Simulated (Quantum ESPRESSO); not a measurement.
**CdTe (F-43m): functionals and potentials for phonons**

Aim: how far do the phonons of CdTe (F-43m) hang on the functional and the potentials?

Method: DFT LDA, scalar-relativistic, plane waves, GBRV ultrasoft pseudopotentials, in Quantum ESPRESSO 7.5.

### 1. Set-up

It takes space group F-43m (No. 216, cubic). Conventional cell: a = 6.480 Å, b = 6.480 Å, c = 6.480 Å, α = 90.00°, β = 90.00°, γ = 90.00°. Nearest to Cd lie 4 Te at 2.81 Å. Nearest to Te lie 4 Cd at 2.81 Å. Farther neighbours and most contacts between anions are not listed.

### 2. A first look

A cheap run with smearing and empty bands tells whether the crystal has a gap, which decides between fixed occupations and smearing later on.

Input file probe.in:

```
&control
   calculation = 'scf'
   prefix = 'x'
   outdir = './tmp'
   pseudo_dir = './pseudo'
   tprnfor = .true.
   tstress = .true.
   verbosity = 'high'
/
&system
   ibrav = 0
   nat = 2
   ntyp = 2
   ecutwfc = 40.0
   ecutrho = 240.0
   occupations = 'smearing'
   smearing = 'gaussian'
   degauss = 0.01
/
&electrons
   conv_thr = 1.0d-07
   mixing_beta = 0.7
   electron_maxstep = 100
/
ATOMIC_SPECIES
 Cd    112.4140  Cd.upf
 Te    127.6000  Te.upf
CELL_PARAMETERS angstrom
     0.000000000    3.240000000    3.240000000
     3.240000000    0.000000000    3.240000000
     3.240000000    3.240000000    0.000000000
ATOMIC_POSITIONS crystal
 Cd     0.000000000   0.000000000   0.000000000
 Te     0.250000000   0.250000000   0.250000000
K_POINTS automatic
 6 6 6 0 0 0
```

The run is started by

```bash
$ OMP_NUM_THREADS=1 mpirun -n 4 pw.x -nk 4 -in probe.in > probe.out
```

The log of the run:

```text
[banners, grids, parts of the stress and lines that vanish by symmetry left out]
Program PWSCF v.7.5
     Message from routine setup:
     using ibrav=0 with symmetry is DISCOURAGED, use correct ibrav instead
[...]
kinetic-energy cutoff     =      40.0000  Ry
     charge density cutoff     =     240.0000  Ry
     scf convergence threshold =      1.0E-07
[...]
Exchange-correlation= SLA  PZ   NOGX NOGC
                           (   1   1   0   0   0   0   0)
[...]
24 Sym. Ops. (no inversion) found
[...]
(     0          1          0      )
                  (     0          0          1      )
[...]
( -0.0000000  1.0000000  0.0000000 )
                  ( -0.0000000  0.0000000  1.0000000 )
[...]
(     1          0         -1      )
                  (     0          0         -1      )
[...]
(  0.0000000  1.0000000 -0.0000000 )
[...]
(     1         -1          0      )
                  (     0         -1          0      )
[...]
(  0.0000000 -0.0000000  1.0000000 )
                  (  0.0000000 -1.0000000  0.0000000 )
[...]
number of k points=    16  Gaussian smearing, width (Ry)=  0.0100
[...]
End of self-consistent calculation
[...]
the Fermi energy is     5.1171 ev
!    total energy              =    -141.11163694 Ry
[...]
convergence has been achieved in   8 iterations
[...]
atom    1 type  1   force =    -0.00000000    0.00000000    0.00000000
     atom    2 type  2   force =    -0.00000000   -0.00000000    0.00000000
[...]
Total force =     0.000000     Total SCF correction =     0.000000
[...]
total   stress  (Ry/bohr**3)                   (kbar)     P=      -14.04
[...]
XML data file, charge density, pseudopotentials, collected wavefunctions

   JOB DONE.
```

Elapsed: 6.3 s, on 4 MPI ranks of AMD EPYC (Zen 3), shared host.

This step gave:

```
volume per atom   : 34.01 Å³
pressure          : -1.404 GPa
gap on the k-mesh : 0.5015 eV
```

A gap of 0.50 eV opens on this mesh, so the crystal is taken as an insulator; the start stands at -1.4 GPa.

### 3. Relaxation

The relaxation runs at a cutoff a fifth above that of the response, since stress converges more slowly with the basis than frequencies do. Forces and stress are brought to rest with tight thresholds.

Input file relax.in:

```
&control
   calculation = 'vc-relax'
   prefix = 'x'
   outdir = './tmp'
   pseudo_dir = './pseudo'
   tprnfor = .true.
   tstress = .true.
   forc_conv_thr = 2.0d-05
   etot_conv_thr = 1.0d-07
   nstep = 40
/
&system
   ibrav = 0
   nat = 2
   ntyp = 2
   ecutwfc = 48
   ecutrho = 288.0
   occupations = 'fixed'
   nbnd = 11
/
&electrons
   conv_thr = 1.0d-11
   mixing_beta = 0.7
   electron_maxstep = 100
/
&ions
/
&cell
   press_conv_thr = 0.2
/
ATOMIC_SPECIES
 Cd    112.4140  Cd.upf
 Te    127.6000  Te.upf
CELL_PARAMETERS angstrom
     0.000000000    3.240000000    3.240000000
     3.240000000    0.000000000    3.240000000
     3.240000000    3.240000000    0.000000000
ATOMIC_POSITIONS crystal
 Cd     0.000000000   0.000000000   0.000000000
 Te     0.250000000   0.250000000   0.250000000
K_POINTS automatic
 8 8 8 0 0 0
```

The run is started by

```bash
$ OMP_NUM_THREADS=1 mpirun -n 4 pw.x -nk 4 -in relax.in > relax.out
```

The log of the run:

```text
[banners, grids, parts of the stress and lines that vanish by symmetry left out]
[banner, memory and clock lines left out]
Program PWSCF v.7.5

[...]
kinetic-energy cutoff     =      48.0000  Ry
     charge density cutoff     =     288.0000  Ry
     scf convergence threshold =      1.0E-11
[...]
energy convergence thresh.=      1.0E-07
     force convergence thresh. =      2.0E-05
     press convergence thresh. =      2.0E-01
     Exchange-correlation= SLA  PZ   NOGX NOGC
                           (   1   1   0   0   0   0   0)
[...]
24 Sym. Ops. (no inversion) found
[...]
number of k points=    29
[...]
End of self-consistent calculation
[...]
highest occupied, lowest unoccupied level (ev):     4.8443    5.3485
!    total energy              =    -141.11259767 Ry
[...]
convergence has been achieved in  12 iterations
[...]
atom    1 type  1   force =     0.00000000   -0.00000000   -0.00000000
     atom    2 type  2   force =    -0.00000000   -0.00000000    0.00000000
     Total force =     0.000000     Total SCF correction =     0.000000
[...]
total   stress  (Ry/bohr**3)                   (kbar)     P=      -12.82
[...]
number of bfgs steps    =   0
[...]
CELL_PARAMETERS (angstrom)
[...]
ATOMIC_POSITIONS (crystal)
Cd              -0.0000000000        0.0000000000       -0.0000000000
Te               0.2500000000        0.2500000000        0.2500000000
[...]
New effective cutoffs (rho, wfc):  288.75   48.21
[...]
End of self-consistent calculation
[...]
highest occupied, lowest unoccupied level (ev):     4.9225    5.4460
!    total energy              =    -141.11282879 Ry
[...]
convergence has been achieved in   6 iterations
[...]
atom    1 type  1   force =     0.00000000    0.00000000   -0.00000000
     atom    2 type  2   force =    -0.00000000    0.00000000    0.00000000
     Total force =     0.000000     Total SCF correction =     0.000000
[...]
total   stress  (Ry/bohr**3)                   (kbar)     P=      -10.22
[...]
number of bfgs steps    =   1
[...]
CELL_PARAMETERS (angstrom)
[...]
ATOMIC_POSITIONS (crystal)
Cd              -0.0000000000       -0.0000000000        0.0000000000
Te               0.2500000000        0.2500000000        0.2500000000
[...]
New effective cutoffs (rho, wfc):  290.66   48.53
[...]
End of self-consistent calculation
[...]
highest occupied, lowest unoccupied level (ev):     5.0414    5.5940
!    total energy              =    -141.11307824 Ry
[...]
convergence has been achieved in   8 iterations
[...]
atom    1 type  1   force =     0.00000000    0.00000000    0.00000000
     atom    2 type  2   force =     0.00000000    0.00000000    0.00000000
     Total force =     0.000000     Total SCF correction =     0.000000
[...]
total   stress  (Ry/bohr**3)                   (kbar)     P=       -6.17
[...]
number of bfgs steps    =   2
[...]
CELL_PARAMETERS (angstrom)
[...]
ATOMIC_POSITIONS (crystal)
[...]
New effective cutoffs (rho, wfc):  293.54   49.01
[...]
End of self-consistent calculation
[...]
highest occupied, lowest unoccupied level (ev):     5.2232    5.8199
!    total energy              =    -141.11319986 Ry
[...]
convergence has been achieved in   9 iterations
[...]
atom    1 type  1   force =     0.00000000   -0.00000000   -0.00000000
     atom    2 type  2   force =    -0.00000000    0.00000000    0.00000000
     Total force =     0.000000     Total SCF correction =     0.000000
[...]
total   stress  (Ry/bohr**3)                   (kbar)     P=        0.32
[...]
number of bfgs steps    =   3
[...]
CELL_PARAMETERS (angstrom)
[...]
ATOMIC_POSITIONS (crystal)
[...]
New effective cutoffs (rho, wfc):  293.40   48.98
[...]
End of self-consistent calculation
[...]
highest occupied, lowest unoccupied level (ev):     5.2143    5.8088
!    total energy              =    -141.11320019 Ry
[...]
convergence has been achieved in   5 iterations
[...]
atom    1 type  1   force =    -0.00000000    0.00000000    0.00000000
     atom    2 type  2   force =     0.00000000    0.00000000   -0.00000000
     Total force =     0.000000     Total SCF correction =     0.000000
[...]
total   stress  (Ry/bohr**3)                   (kbar)     P=       -0.01
[...]
number of bfgs steps    =   4
[...]
small trust_radius: resetting bfgs history
[...]
CELL_PARAMETERS (angstrom)
[...]
ATOMIC_POSITIONS (crystal)
[...]
New effective cutoffs (rho, wfc):  293.40   48.98
[...]
End of self-consistent calculation
[...]
highest occupied, lowest unoccupied level (ev):     5.2143    5.8089
!    total energy              =    -141.11320019 Ry
[...]
convergence has been achieved in   3 iterations
[...]
atom    1 type  1   force =     0.00000000   -0.00000000    0.00000000
     atom    2 type  2   force =     0.00000000    0.00000000   -0.00000000
     Total force =     0.000000     Total SCF correction =     0.000000
[...]
total   stress  (Ry/bohr**3)                   (kbar)     P=       -0.01
[...]
bfgs converged in   6 scf cycles and   5 bfgs steps
[...]
End of BFGS Geometry Optimization
     Final enthalpy           =    -141.1132001903 Ry
     File ./tmp/x.bfgs deleted, as requested
[...]
CELL_PARAMETERS (angstrom)
[...]
ATOMIC_POSITIONS (crystal)
Cd              -0.0000000000       -0.0000000000        0.0000000000
Te               0.2500000000        0.2500000000        0.2500000000
[...]
Final scf calculation at the relaxed structure.
[...]
kinetic-energy cutoff     =      48.0000  Ry
     charge density cutoff     =     288.0000  Ry
     scf convergence threshold =      1.0E-13
[...]
press convergence thresh. =      2.0E-01
     Exchange-correlation= SLA  PZ   NOGX NOGC
                           (   1   1   0   0   0   0   0)
[...]
24 Sym. Ops. (no inversion) found
[...]
number of k points=    29
[...]
c_bands:  1 eigenvalues not converged
     c_bands:  1 eigenvalues not converged
[...]
End of self-consistent calculation
[...]
highest occupied, lowest unoccupied level (ev):     5.2144    5.8089
!    total energy              =    -141.11302523 Ry
[...]
convergence has been achieved in  15 iterations
[...]
atom    1 type  1   force =     0.00000000   -0.00000000   -0.00000000
     atom    2 type  2   force =    -0.00000000    0.00000000    0.00000000
     Total force =     0.000000     Total SCF correction =     0.000000
[...]
total   stress  (Ry/bohr**3)                   (kbar)     P=        0.67
[...]
XML data file, charge density, pseudopotentials, collected wavefunctions
```

Wall time 67 s (4 MPI ranks).

Relaxation path:

```tsv
step	energy less that of the first step (eV)	largest force (eV/Å)	pressure (GPa)	volume (Å³)
1	0.0000	0.0000	-1.28	68.02
2	-0.0031	0.0000	-1.02	67.58
3	-0.0065	0.0000	-0.62	66.92
4	-0.0082	0.0000	0.03	65.93
5	-0.0082	0.0000	0.00	65.98
6	-0.0082	0.0000	0.00	65.98
7	-0.0058	0.0000	0.07	65.98
```

```tsv
conventional cell, symmetrised	before	after	change
a (Å)	6.480	6.414	-1.0 %
b (Å)	6.480	6.414	-1.0 %
c (Å)	6.480	6.414	-1.0 %
volume (Å³/atom)	34.01	32.99	-3.0 %
```

The relaxed structure:

```
Cd Te
1.0
     0.00000    3.20724    3.20724
     3.20724    0.00000    3.20724
     3.20724    3.20724    0.00000
Cd Te
1 1
Direct
  0.00000 0.00000 0.00000
  0.25000 0.25000 0.25000
```

The last row of the table of steps is pw.x's closing run on a basis chosen anew for the final cell, so its energy can jump.

This step gave:

| Quantity | Value |
| --- | --- |
| volume per atom | 32.99 Å³ |
| pressure | 0.067 GPa |
| gap on the k-mesh | 0.5945 eV |

The volume changes by -3.0 % from the cell with which this run began.

### 4. Self-consistent run for the response

The response is built on this ground state, so it is converged far tighter than an energy would need. With a gap, occupations are fixed, which also allows the response to an electric field.

Input file scf.in:

```
&control
   calculation = 'scf'
   prefix = 'x'
   outdir = './tmp'
   pseudo_dir = './pseudo'
   tprnfor = .true.
   tstress = .true.
/
&system
   ibrav = 0
   nat = 2
   ntyp = 2
   ecutwfc = 40.0
   ecutrho = 240.0
   occupations = 'fixed'
   nbnd = 11
/
&electrons
   conv_thr = 1.0d-12
   mixing_beta = 0.7
   electron_maxstep = 100
/
ATOMIC_SPECIES
 Cd    112.4140  Cd.upf
 Te    127.6000  Te.upf
CELL_PARAMETERS angstrom
     0.000000000    3.207242862    3.207242862
     3.207242862    0.000000000    3.207242862
     3.207242862    3.207242862    0.000000000
ATOMIC_POSITIONS crystal
 Cd     0.000000000   0.000000000   0.000000000
 Te     0.250000000   0.250000000   0.250000000
K_POINTS automatic
 8 8 8 0 0 0
```

The run is started by

```bash
$ OMP_NUM_THREADS=1 mpirun -n 4 pw.x -nk 4 -in scf.in > scf.out
```

The log of the run:

```text
[banners, grids, parts of the stress and lines that vanish by symmetry left out]
[banner, memory and clock lines left out]
Program PWSCF v.7.5

[...]
kinetic-energy cutoff     =      40.0000  Ry
     charge density cutoff     =     240.0000  Ry
     scf convergence threshold =      1.0E-12
[...]
Exchange-correlation= SLA  PZ   NOGX NOGC
                           (   1   1   0   0   0   0   0)
[...]
24 Sym. Ops. (no inversion) found
[...]
number of k points=    29
[...]
c_bands:  3 eigenvalues not converged
[...]
End of self-consistent calculation
[...]
highest occupied, lowest unoccupied level (ev):     5.2144    5.8088
!    total energy              =    -141.11256144 Ry
[...]
convergence has been achieved in  12 iterations
[...]
atom    1 type  1   force =     0.00000000    0.00000000    0.00000000
     atom    2 type  2   force =     0.00000000    0.00000000    0.00000000
     Total force =     0.000000     Total SCF correction =     0.000000
[...]
total   stress  (Ry/bohr**3)                   (kbar)     P=        0.54
[...]
XML data file, charge density, pseudopotentials, collected wavefunctions
```

It took 14 s on 4 MPI ranks; 49 s of CPU time.

Read from the output:

| Item | Value |
| --- | --- |
| pressure | 0.05400 GPa |
| gap on the k-mesh | 0.5944 eV |

The cell stands at 0.054 GPa, close enough for phonons.

[end of part 1 of 4]

[Host names and launcher messages were left out of these logs when they were recorded.]

[Logs are printed without paths, hosts, clocks, repeated set-up lines and the standing remarks that a program may print on its own settings, such as how far it seeks lower states.]

[Hosts, paths, dates, database ids (printed as entryN), source tags and the programs' standing remarks are cut or masked in the printed files.]
